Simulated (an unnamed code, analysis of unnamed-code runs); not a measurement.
## H_i (antibonding, by C) in MgB2C2 (Pnnm), charge 0

Wanted: the geometry of H_i (antibonding, by C) at charge 0 in MgB2C2 (Pnnm), and the states that it brings. We take a cell of 60 host atoms with 1 H put in.

Program: the unnamed code. Level of theory: plane-wave PAW DFT, PBEsol; relaxation and single points of a defect supercell. Results are calculated unless marked as measured.

## (1) Starting point

The cell holds 61 atoms: 12 Mg, 24 B, 24 C and 1 H. Cell: a = 8.528 Å, b = 8.528 Å, c = 8.298 Å, α = 90.0°, β = 90.0°, γ = 65.6°. It derives from MgB2C2 (space group Pnnm). Nearest the centre at fractional (0.369, 0.816, 0.500): H61 at 0.00 Å, C34 at 1.10 Å, B49 at 1.45 Å, B29 at 1.45 Å, C59 at 1.98 Å, C39 at 1.98 Å, B27 at 2.11 Å, Mg22 at 2.27 Å.

Coordinates:

```xyz
61
Lattice="4.6171 7.1705 0.0000 -4.6171 7.1705 0.0000 0.0000 0.0000 8.2978" Properties=species:S:1:pos:R:3 pbc="T T T"
Mg   -2.3086    3.5853    1.3830
Mg    2.3086    3.5853    1.3830
Mg    0.0000    0.0000    0.0000
Mg    0.0000    7.1705    0.0000
B    -0.5350    5.2316    1.3830
B    -0.5350   12.4022    1.3830
B     0.5350    1.9389    1.3830
B     0.5350    9.1095    1.3830
B    -1.7736    8.8169    0.0000
B     2.8435    8.8169    0.0000
B    -2.8435    5.5242    0.0000
B     1.7736    5.5242    0.0000
C    -0.9958    1.5834    1.3830
C    -0.9958    8.7539    1.3830
C     0.9958    5.5872    1.3830
C     0.9958   12.7577    1.3830
C    -1.3127    5.1686    0.0000
C     3.3044    5.1686    0.0000
C    -3.3044    9.1724    0.0000
C     1.3127    9.1724    0.0000
Mg   -2.3086    3.5853    4.1489
Mg    2.3086    3.5853    4.1489
Mg    0.0000    0.0000    2.7659
Mg    0.0000    7.1705    2.7659
B    -0.5350    5.2316    4.1489
B    -0.5350   12.4022    4.1489
B     0.5350    1.9389    4.1489
B     0.5350    9.1095    4.1489
B    -1.7736    8.8169    2.7659
B     2.8435    8.8169    2.7659
B    -2.8435    5.5242    2.7659
B     1.7736    5.5242    2.7659
C    -0.9958    1.5834    4.1489
C    -0.9958    8.7539    4.1489
C     0.9958    5.5872    4.1489
C     0.9958   12.7577    4.1489
C    -1.3127    5.1686    2.7659
C     3.3044    5.1686    2.7659
C    -3.3044    9.1724    2.7659
C     1.3127    9.1724    2.7659
Mg   -2.3086    3.5853    6.9148
Mg    2.3086    3.5853    6.9148
Mg    0.0000    0.0000    5.5318
Mg    0.0000    7.1705    5.5318
B    -0.5350    5.2316    6.9148
B    -0.5350   12.4022    6.9148
B     0.5350    1.9389    6.9148
B     0.5350    9.1095    6.9148
B    -1.7736    8.8169    5.5318
B     2.8435    8.8169    5.5318
B    -2.8435    5.5242    5.5318
B     1.7736    5.5242    5.5318
C    -0.9958    1.5834    6.9148
C    -0.9958    8.7539    6.9148
C     0.9958    5.5872    6.9148
C     0.9958   12.7577    6.9148
C    -1.3127    5.1686    5.5318
C     3.3044    5.1686    5.5318
C    -3.3044    9.1724    5.5318
C     1.3127    9.1724    5.5318
H    -2.0618    8.4991    4.1489
```

Screening for the image-charge correction: ε∞ = (10.49, 6.47, 9.36), ε0 = (15.97, 10.30, 13.23), from a response run on this crystal (DFPT, PBEsol) at that run's own cell.

The cell's shortest repeat is 8.3 Å.

The run is spin-polarised, with the moment locked to 1 μB.

## (2) Relaxing the atoms, PBEsol

Each atom starts 0.05 Å or so off its site in a random direction: a symmetric start keeps its symmetry, and would miss off-centre moves and Jahn–Teller distortions. Forces are taken at the zone centre alone. The electron count is odd, so at least one spin is unpaired; this run locks the moment at 1 μB.

q0_M1.relax_smeared/input.yaml

```yaml
crystal:
  lattice:
    - [4.61713647, 7.17054466, 0.0]
    - [-4.61713647, 7.17054466, 0.0]
    - [0.0, 0.0, 2.76592291]
  atoms:
    - { symbol: Mg, position: [0.0, 0.5, 0.5] }
    - { symbol: Mg, position: [0.5, 0.0, 0.5] }
    - { symbol: Mg, position: [0.0, 0.0, 0.0] }
    - { symbol: Mg, position: [0.5, 0.5, 0.0] }
    - { symbol: B, position: [0.30686821, 0.42273103, 0.5] }
    - { symbol: B, position: [0.80686821, 0.92273103, 0.5] }
    - { symbol: B, position: [0.19313179, 0.07726897, 0.5] }
    - { symbol: B, position: [0.69313179, 0.57726897, 0.5] }
    - { symbol: B, position: [0.42273103, 0.80686821, 0.0] }
    - { symbol: B, position: [0.92273103, 0.30686821, 0.0] }
    - { symbol: B, position: [0.07726897, 0.69313179, 0.0] }
    - { symbol: B, position: [0.57726897, 0.19313179, 0.0] }
    - { symbol: C, position: [0.002565, 0.21825059, 0.5] }
    - { symbol: C, position: [0.502565, 0.71825059, 0.5] }
    - { symbol: C, position: [0.497435, 0.28174941, 0.5] }
    - { symbol: C, position: [0.997435, 0.78174941, 0.5] }
    - { symbol: C, position: [0.21825059, 0.502565, 0.0] }
    - { symbol: C, position: [0.71825059, 0.002565, 0.0] }
    - { symbol: C, position: [0.28174941, 0.997435, 0.0] }
    - { symbol: C, position: [0.78174941, 0.497435, 0.0] }
  supercell: [1, 1, 3]
  defects:
    - { interstitial: { symbol: H, position: [0.369355, 0.815918, 0.5] } }
basis:
  ecutwfc: 420
  xc_grid: 2
hamiltonian:
  xc: pbesol
  pseudopotentials: { kind: paw, paw: { folder: soft_1 }, xc_functional: pbe }
kpoints:
  mp_grid: { grid: [1, 1, 1] }
magnetization:
  spin_polarized: true
  initial_magnetization: 1
  spin_locking: { lock_magnetization: hard }
scf:
  occupations: { method: fermi_dirac, width: 0.01 }
  max_iter: 100
output:
  forces: true
  charged_corrections:
    epsilon: [10.49, 6.47, 9.36]
    static_epsilon: [15.97, 10.3, 13.23]
relax:
  f_tol: 0.01
  max_steps: 80
  random_displacement: { amplitude: 0.05, seed: 5614 }
checkpoint:
  write: "../q0_M1.relax_smeared.run"
  compress: false
  write_wavefunctions: true
  write_every: 100000
```

Run with:

```
$ dft run input.yaml --threads 4 --pin off --max-ram 7536MiB --backend cpu --events-out ev --progress --plain --runs-dir out
```

Numbers of over 12 decimals in the logs are rounded to 6 here.

Output:

```text
[... repeated set-up lines and file paths are left out, and long positions are rounded to six places ...]
Engine: dft, aarch64-unknown-linux-gnu
Pseudopotentials: kind: paw
Pseudopotential: Mg, paw, valence charge 10, recommended cutoff 420 eV (normal), soft_1/Mg.paw
Pseudopotential: B, paw, valence charge 3, recommended cutoff 420 eV (normal), soft_1/B.paw
Pseudopotential: C, paw, valence charge 4, recommended cutoff 420 eV (normal), soft_1/C.paw
Pseudopotential: H, paw, valence charge 1, recommended cutoff 420 eV (normal), soft_1/H.paw
Functional definition: PBEsol
  exchange = pbesol_x
  correlation = pbesol_c
Crystal: 61 atoms, lattice volume = 549.435 Å³
Basis set: ecut = 420 eV, 10723 PW (Γ), exchange–correlation on 120×120×120 points (8 copies of the dense FFT grid, shifted against one another)
Bands: 206, of which v1, the nominal top of the filled ones, is band 145 counted from 1 (144 counted from 0)
Symmetry: 1 space group operations
k-points: 1
Non-local potential: Mg, projectors of the file, l = 0: 3, l = 1: 2, l = 2: 1
Non-local potential: B, projectors of the file, l = 0: 2, l = 1: 2, l = 2: 1
Non-local potential: C, projectors of the file, l = 0: 2, l = 1: 2, l = 2: 1
Non-local potential: H, projectors of the file, l = 0: 2, l = 1: 1
PAW form: soft (Blöchl's): semilocal exchange-correlation on the pseudo side does not see the compensation charge
PAW frozen core: Mg, regenerated for the run's functional, and the local potential with it (the file was generated under x = pbe(κ = 0.804, μ = 0.219515), c = pbe(β = 0.066725))
PAW frozen core: B, regenerated for the run's functional, and the local potential with it (the file was generated under x = pbe(κ = 0.804, μ = 0.219515), c = pbe(β = 0.066725))
PAW frozen core: C, regenerated for the run's functional, and the local potential with it (the file was generated under x = pbe(κ = 0.804, μ = 0.219515), c = pbe(β = 0.066725))
PAW one-centre angular grid: Mg, 110 points (default); XC on 64 Gauss nodes
PAW one-centre angular grid: B, 110 points (default); XC on 64 Gauss nodes
PAW one-centre angular grid: C, 110 points (default); XC on 64 Gauss nodes
PAW one-centre angular grid: H, 110 points (default); XC on 64 Gauss nodes
Initial density: superposition of atomic densities (chi_scale 0.1, normalization cell, long waves kept (reshape's long-wave potential 0.02 eV rms))
Starting moments: Σ|m| = 1 μB on 61 of 61 sites
Initial wavefunctions: pseudopotential atomic-orbital guess
Functional: x = pbesol(κ = 0.804, μ = 0.123457), c = pbesol(β = 0.046)
SCF iter   1: F=—  HF=-32576.871377 eV  |F-HF|=—  |Δ(HF+E_count)|=         —  Δρ=5.50e-2 (↑5.37e-2 ↓5.50e-2)  dr2=8.00e1  dr2_m=1.49e-2  M=1.000 μB ∫|m|=1.001 μB  β_m=0.30  ethr=3.10e-3  ⟨swp⟩=6.0  Hψ=1738  notcnv=0  defer=40
preconditioner: auto → Resta (q_TF=auto, 2.451 Å⁻¹)  ε∞=3.8  [insulator: Δε(μ)=0.067 eV  Ē_g=13.128 eV  σ=0.010 eV  W_gap=0.93  n_scr=148 (ndim 8)  ℏωp=22.0 eV  f_vac=0.000  D(μ)=6.52/eV (n_scr^D=22)  ε∞_Penn≈3.8]
spin=Collinear: Resta preconditioning applied to the charge; magnetization (m = ρ↑ − ρ↓) channel mixes plain (no charge-response kernel on spin).
SCF iter   2: F=—  HF=-32561.004649 eV  |F-HF|=—  |Δ(HF+E_count)|=    1.59e1  Δρ=3.55e-2 (↑3.45e-2 ↓3.55e-2)  dr2=3.29e1  dr2_m=1.84e-2  M=1.000 μB ∫|m|=1.011 μB  β_m=0.54  ethr=3.10e-3  ⟨swp⟩=2.0  Hψ=665  notcnv=0  defer=109
SCF iter   3: F=—  HF=-32549.883049 eV  |F-HF|=—  |Δ(HF+E_count)|=    1.11e1  Δρ=8.10e-3 (↑8.10e-3 ↓7.29e-3)  dr2=2.17e0  dr2_m=1.70e-2  M=1.000 μB ∫|m|=1.116 μB  β_m=0.61  ethr=3.10e-3  ⟨swp⟩=3.5  Hψ=523  notcnv=0  defer=109
SCF iter   4: F=—  HF=-32549.431443 eV  |F-HF|=—  |Δ(HF+E_count)|=   4.52e-1  Δρ=2.75e-3 (↑2.75e-3 ↓2.42e-3)  dr2=2.84e-1  dr2_m=2.21e-3  M=1.000 μB ∫|m|=1.143 μB  β_m=0.61  ethr=7.52e-4  ⟨swp⟩=3.0  Hψ=538  notcnv=0  defer=108
SCF iter   5: F=—  HF=-32549.393956 eV  |F-HF|=—  |Δ(HF+E_count)|=   3.75e-2  Δρ=1.19e-3 (↑1.19e-3 ↓1.09e-3)  dr2=3.90e-2  dr2_m=4.96e-4  M=1.000 μB ∫|m|=1.170 μB  β_m=0.81  ethr=9.83e-5  ⟨swp⟩=3.0  Hψ=458  notcnv=0  defer=108
SCF iter   6: F=—  HF=-32549.398245 eV  |F-HF|=—  |Δ(HF+E_count)|=   4.29e-3  Δρ=4.60e-4 (↑4.60e-4 ↓3.14e-4)  dr2=6.45e-3  dr2_m=1.19e-4  M=1.000 μB ∫|m|=1.191 μB  β_m=0.76  ethr=1.35e-5  ⟨swp⟩=3.0  Hψ=497  notcnv=0  defer=108
SCF iter   7: F=—  HF=-32549.398216 eV  |F-HF|=—  |Δ(HF+E_count)|=   2.94e-5  Δρ=1.66e-4 (↑1.66e-4 ↓1.26e-4)  dr2=7.52e-4  dr2_m=1.18e-5  M=1.000 μB ∫|m|=1.198 μB  β_m=0.82  ethr=2.23e-6  ⟨swp⟩=2.0  Hψ=464  notcnv=0  defer=108
SCF iter   8: F=—  HF=-32549.398470 eV  |F-HF|=—  |Δ(HF+E_count)|=   2.54e-4  Δρ=5.29e-5 (↑5.29e-5 ↓4.59e-5)  dr2=8.41e-5  dr2_m=8.34e-7  M=1.000 μB ∫|m|=1.198 μB  β_m=0.80  ethr=2.60e-7  ⟨swp⟩=2.0  Hψ=532  notcnv=0  defer=108
SCF iter   9: F=—  HF=-32549.398483 eV  |F-HF|=—  |Δ(HF+E_count)|=   1.32e-5  Δρ=1.34e-5 (↑1.34e-5 ↓1.20e-5)  dr2=3.90e-6  dr2_m=9.55e-8  M=1.000 μB ∫|m|=1.198 μB  β_m=0.86  ethr=2.91e-8  ⟨swp⟩=2.0  Hψ=470  notcnv=0  defer=108
SCF iter  10: F=—  HF=-32549.398485 eV  |F-HF|=—  |Δ(HF+E_count)|=   2.15e-6  Δρ=3.93e-6 (↑3.93e-6 ↓3.71e-6)  dr2=3.05e-7  dr2_m=1.39e-8  M=1.000 μB ∫|m|=1.198 μB  β_m=0.83  ethr=8.65e-10  ⟨swp⟩=3.5  Hψ=964  notcnv=0
SCF iter  11: F=-32549.398485 eV  HF=-32549.398485 eV  |F-HF|=3.48e-9  |Δ(HF+E_count)|=   9.24e-8  Δρ=1.45e-6 (↑1.45e-6 ↓1.21e-6)  dr2=3.48e-8  dr2_m=2.67e-9  M=1.000 μB ∫|m|=1.198 μB  ethr=1.05e-10  ⟨swp⟩=3.0  Hψ=729  notcnv=0
SCF 1 converged in 11 iterations: F = -32549.398485 eV  dr2 = 3.48e-8
  greatest PAW one-centre occupation: 1.000 electrons in one spin orbital (limit 2), on the Mg atom at site 21 (counted from 0), in its partial waves of l = 0
relax step   1: F+E_penalty+E_count = -32549.39848520 eV  Δ(F+E_penalty+E_count) = +0.000e0 eV  max|allowed force component| = 2.690e0 eV/Å  Δτ_max = 0.0000 Å  (11 SCF iters, dr2 threshold 2.50e-6 eV, accepted)
[... the SCF cycles and remarks between the steps are left out from here to the last step ...]
relax step   2: F+E_penalty+E_count = -32551.04148761 eV  Δ(F+E_penalty+E_count) = -1.643e0 eV  max|allowed force component| = 1.408e0 eV/Å  Δτ_max = 0.1050 Å  (6 SCF iters, dr2 threshold 1.00e-4 eV, accepted)
relax step   3: F+E_penalty+E_count = -32551.68798543 eV  Δ(F+E_penalty+E_count) = -6.465e-1 eV  max|allowed force component| = 8.958e-1 eV/Å  Δτ_max = 0.1922 Å  (6 SCF iters, dr2 threshold 1.00e-4 eV, accepted)
relax step   4: F+E_penalty+E_count = -32551.95208908 eV  Δ(F+E_penalty+E_count) = -2.641e-1 eV  max|allowed force component| = 8.496e-1 eV/Å  Δτ_max = 0.2000 Å  (6 SCF iters, dr2 threshold 1.00e-4 eV, accepted)
relax step   5: F+E_penalty+E_count = -32552.18997653 eV  Δ(F+E_penalty+E_count) = -2.379e-1 eV  max|allowed force component| = 8.751e-1 eV/Å  Δτ_max = 0.1950 Å  (6 SCF iters, dr2 threshold 1.00e-4 eV, accepted)
relax step   6: F+E_penalty+E_count = -32552.32695471 eV  Δ(F+E_penalty+E_count) = -1.370e-1 eV  max|allowed force component| = 8.589e-1 eV/Å  Δτ_max = 0.1952 Å  (5 SCF iters, dr2 threshold 1.00e-4 eV, accepted)
relax step   7: F+E_penalty+E_count = -32552.42439010 eV  Δ(F+E_penalty+E_count) = -9.744e-2 eV  max|allowed force component| = 1.939e-1 eV/Å  Δτ_max = 0.2000 Å  (5 SCF iters, dr2 threshold 1.00e-4 eV, accepted)
relax step   8: F+E_penalty+E_count = -32552.41482935 eV  Δ(F+E_penalty+E_count) = +9.561e-3 eV  max|allowed force component| = 2.289e-1 eV/Å  Δτ_max = 0.0858 Å  (7 SCF iters, dr2 threshold 2.35e-6 eV, rejected (line search))
relax step   9: F+E_penalty+E_count = -32552.43588358 eV  Δ(F+E_penalty+E_count) = -1.149e-2 eV  max|allowed force component| = 7.579e-2 eV/Å  Δτ_max = 0.0424 Å  (7 SCF iters, accepted)
relax step  10: F+E_penalty+E_count = -32552.43809924 eV  Δ(F+E_penalty+E_count) = -2.216e-3 eV  max|allowed force component| = 2.158e-2 eV/Å  Δτ_max = 0.0461 Å  (6 SCF iters, dr2 threshold 3.59e-7 eV, accepted)
SCF iter   1: F=—  HF=-32552.438126 eV  |F-HF|=—  |Δ(HF+E_count)|=         —  Δρ=9.31e-5 (↑9.12e-5 ↓9.31e-5)  dr2=1.50e-4  dr2_m=6.86e-7  M=1.000 μB ∫|m|=1.248 μB  β_m=0.30  ethr=2.61e-7  ⟨swp⟩=5.0  Hψ=884  notcnv=0  defer=110
SCF iter   2: F=—  HF=-32552.438088 eV  |F-HF|=—  |Δ(HF+E_count)|=   3.79e-5  Δρ=6.51e-5 (↑6.35e-5 ↓6.51e-5)  dr2=6.35e-5  dr2_m=3.52e-7  M=1.000 μB ∫|m|=1.248 μB  β_m=0.60  ethr=5.19e-8  ⟨swp⟩=1.0  Hψ=474  notcnv=0  defer=110
SCF iter   3: F=—  HF=-32552.438269 eV  |F-HF|=—  |Δ(HF+E_count)|=   1.81e-4  Δρ=9.15e-6 (↑9.06e-6 ↓9.15e-6)  dr2=1.11e-6  dr2_m=1.85e-8  M=1.000 μB ∫|m|=1.248 μB  β_m=0.68  ethr=2.20e-8  ⟨swp⟩=2.0  Hψ=491  notcnv=0  defer=110
iter 4 did not close the SCF: its close was put off for a magnetic moment that had not settled (scf_convergence_deferred on its scf_iter line)
SCF iter   4: F=-32552.438269 eV  HF=-32552.438269 eV  |F-HF|=1.83e-9  |Δ(HF+E_count)|=   2.12e-9  Δρ=2.06e-6 (↑2.06e-6 ↓2.02e-6)  dr2=7.20e-8  dr2_m=2.52e-9  M=1.000 μB ∫|m|=1.248 μB  β_m=0.76  ethr=3.46e-11  ⟨swp⟩=4.0  Hψ=1251  notcnv=0
iter 5 did not close the SCF: its close was put off for a magnetic moment that had not settled (scf_convergence_deferred on its scf_iter line)
SCF iter   5: F=-32552.438269 eV  HF=-32552.438269 eV  |F-HF|=1.00e-9  |Δ(HF+E_count)|=   1.60e-8  Δρ=6.41e-7 (↑6.41e-7 ↓5.92e-7)  dr2=7.68e-9  dr2_m=3.88e-10  M=1.000 μB ∫|m|=1.248 μB  β_m=0.87  ethr=2.49e-11  ⟨swp⟩=2.0  Hψ=985  notcnv=0
SCF iter   6: F=-32552.438269 eV  HF=-32552.438269 eV  |F-HF|=3.64e-12  |Δ(HF+E_count)|=   2.55e-9  Δρ=1.66e-7 (↑1.66e-7 ↓1.54e-7)  dr2=6.33e-10  dr2_m=2.55e-11  M=1.000 μB ∫|m|=1.248 μB  ethr=2.66e-12  ⟨swp⟩=1.0  Hψ=894  notcnv=0
SCF 11 converged in 6 iterations: F = -32552.438269 eV  dr2 = 6.33e-10
relax step  11: F+E_penalty+E_count = -32552.43826892 eV  Δ(F+E_penalty+E_count) = -1.697e-4 eV  max|allowed force component| = 8.126e-3 eV/Å  Δτ_max = 0.0021 Å  (6 SCF iters, accepted)
NSCF: frozen V_eff on 1 k-points
the band table was solved once a step of the walk had ended and its energy, with any forces and stress, was formed, with the checks that follow a solve (1794 applications of the Hamiltonian). They found nothing against the state; [...]
SCF converged after 6 iterations
Stability checked in part: among states of this total moment the steps that led to this state did not find it unstable. No probe was made; neither looks for a lower state of another moment (fixed_total_moment; see scf.lower_state_search)
Magnetization: 1.0000 μB (145.0000 up, 144.0000 down)
Absolute magnetization: 1.2476 μB (∫|ρ↑−ρ↓|, with the PAW one-centre terms)
Spin contamination: 0.0029 ħ² per cell (⟨S²⟩ above its minimum at these occupations)
Per-site moments (μB) at R_I (Å): [(0.00189332, 0.957069), (0.000995243, 0.952899), (0.0029964, 0.960553), [... 58 left out ...]
Free energy (F): -32552.438269 eV
Harris-Foulkes:  -32552.438269 eV  (|F-HF|=3.64e-12)
Internal energy: -32552.438263 eV  (E = F + TS)
E sigma→0 (E₀):  -32552.438266 eV
Entropy (-TS):   -0.000006 eV (-0.000 meV/atom)
Fermi energy:    9.340099 (↑ 9.341029, ↓ 8.802219) eV
--- Per-component energies (eV) ---
  E_band       = -3647.405567
  E_kinetic    = 4176.027173
  E_local      = -23451.342268  (includes V_loc(G=0)·N_el)
  E_nonlocal   = 3095.899884
  E_hartree    = 8014.946959
  E_xc         = -2247.184849
  E_vxc        = -2757.087166  (∫ρ·V_xc dr)
  E_paw        = -7576.705402  (= ΣΔE_a)
  E_vpaw       = -740.795253  (= ΣTr[D̂ρ^β])
  E_aug_tail   = -0.001948  (compensation charges beyond the density's cutoff)
  E_ewald      = -14565.643633
  E_core_change = 1.565821  (= ΣΔE_core)
  E_smearing   = -0.000006  (= −TS)
  E_closure    = -0.000000  (closes the sum)
  Σ components = -32552.438269   (vs F -32552.438269, Δ=0.00e0)
--- Forces (eV/Å), atoms counted from 1 ---
  atom   1  Mg    -0.00083466    -0.00118742     0.00011591
  atom   2  Mg     0.00107682    -0.00054624     0.00039437
  [... 19 atoms left out ...]
  atom  22  Mg    -0.00486655    -0.00214359    -0.00080694
  [... 4 atoms left out ...]
  atom  27  B      0.00327967     0.00095712    -0.00013417
  atom  28  B     -0.00179995    -0.00092861    -0.00108945
  atom  29  B      0.00008491     0.00576816     0.00464183
  [... 4 atoms left out ...]
  atom  34  C      0.00412221    -0.00221102     0.00390172
  [... 4 atoms left out ...]
  atom  39  C     -0.00239700    -0.00261284    -0.00221755
  [... 4 atoms left out ...]
  atom  44  Mg    -0.00042872     0.00123392    -0.00097634
  [... 4 atoms left out ...]
  atom  49  B      0.00475085     0.00694493    -0.00812601
  [... 9 atoms left out ...]
  atom  59  C     -0.00383304    -0.00214143     0.00325840
  [... 1 atom left out ...]
  atom  61  H     -0.00458998    -0.00091633    -0.00423292
  max |Σ_I F_I| component: 8.08e-6 eV/Å
--- Band table (eV) ---
  k-point 0 ↑: bands = ["-66.8764", "-66.8735", "-66.8275", "-66.7327", [... 198 left out ...] "16.9256", "16.9373", "16.9383", "17.1299"]
  k-point 0 ↓: bands = ["-66.8752", "-66.8723", "-66.8264", "-66.7325", [... 198 left out ...] "16.9419", "16.9604", "16.9754", "17.1532"]
--- Relaxed structure (11 steps of the walk, 10 accepted, 0 SCFs on fresh bases) ---
  F+E_penalty+E_count = -32552.43826892 eV   max|allowed force component| = 8.126e-3 eV/Å
  atoms:
    - { symbol: Mg, position: [0.000731, 0.501557, 0.165107] }
    - { symbol: Mg, position: [0.500399, 0.004744, 0.164214] }
    [... 19 atoms left out ...]
    - { symbol: Mg, position: [0.497138, 0.008716, 0.499763] }
    [... 4 atoms left out ...]
    - { symbol: B, position: [0.191372, 0.084798, 0.499748] }
    - { symbol: B, position: [0.688242, 0.578441, 0.499750] }
    - { symbol: B, position: [0.417695, 0.817409, 0.327560] }
    [... 4 atoms left out ...]
    - { symbol: C, position: [0.482967, 0.720982, 0.499744] }
    [... 4 atoms left out ...]
    - { symbol: C, position: [0.279634, 1.006894, 0.332478] }
    [... 4 atoms left out ...]
    - { symbol: Mg, position: [0.511782, 0.487674, 0.670445] }
    [... 4 atoms left out ...]
    - { symbol: B, position: [0.417681, 0.817444, 0.671961] }
    [... 9 atoms left out ...]
    - { symbol: C, position: [0.279616, 1.006904, 0.667014] }
    [... 1 atom left out ...]
    - { symbol: H, position: [0.365948, 0.685609, 0.500272] }
```

Wall time 48 s (4 threads of Arm Neoverse V2, shared host); peak memory 0.96 GiB; 3 min of CPU time.

Relaxation path:

```
step  energy less that of the first step (eV)  largest force component (eV/Å)
   1                                   0.0000                          2.6898
   2                                  -1.6430                          1.4077
   3                                  -2.2895                          0.8958
   4                                  -2.5536                          0.8496
   5                                  -2.7915                          0.8751
   6                                  -2.9285                          0.8589
   7                                  -3.0259                          0.1939
   8                                  -3.0163                          0.2289
   9                                  -3.0374                          0.0758
  10                                  -3.0396                          0.0216
  11                                  -3.0398                          0.0081
```

Relaxation step 8 was tried and not accepted.

The atoms that moved most (Å, from the sites as typed, ahead of the random displacement, the mean shift of all atoms taken out):

| atom | dx | dy | dz | length |
| --- | --- | --- | --- | --- |
| H61 | 0.587 | -0.956 | 0.004 | 1.122 |
| C34 | -0.102 | -0.118 | 0.000 | 0.156 |
| Mg44 | 0.113 | -0.001 | 0.033 | 0.118 |
| Mg24 | 0.108 | -0.002 | -0.034 | 0.113 |
| B49 | -0.071 | 0.042 | 0.046 | 0.094 |
| B29 | -0.071 | 0.042 | -0.046 | 0.094 |
| C59 | -0.052 | 0.055 | 0.005 | 0.076 |
| C39 | -0.052 | 0.055 | -0.005 | 0.076 |

The largest force component ends at 0.0081 eV/Å, within the tolerance of 0.01 eV/Å. The energy fell by 3.04 eV, counted from the randomly displaced start.

Neighbours of H61 at the end:

```csv
atom,distance (Å)
C34,1.156
B49,1.975
B29,1.981
Mg44,2.157
Mg24,2.160
B25,2.499
B28,2.512
C57,2.741
C37,2.746
B51,2.775
B31,2.780
```

(Part 1 of 2 ends here.)

[Logs are printed without paths, hosts, clocks, repeated set-up lines and the standing remarks that a program may print on its own settings, such as how far it seeks lower states.]

[Hosts, paths, dates, database ids (printed as entryN), source tags and the programs' standing remarks are cut or masked in the printed files.]

[A defect's name tells the site on which it was built; relaxed atoms can leave that site.]

[For some hosts the program warned that the k-mesh of the response run may be too coarse for force constants and the static dielectric constant; such warnings are not shown here.]
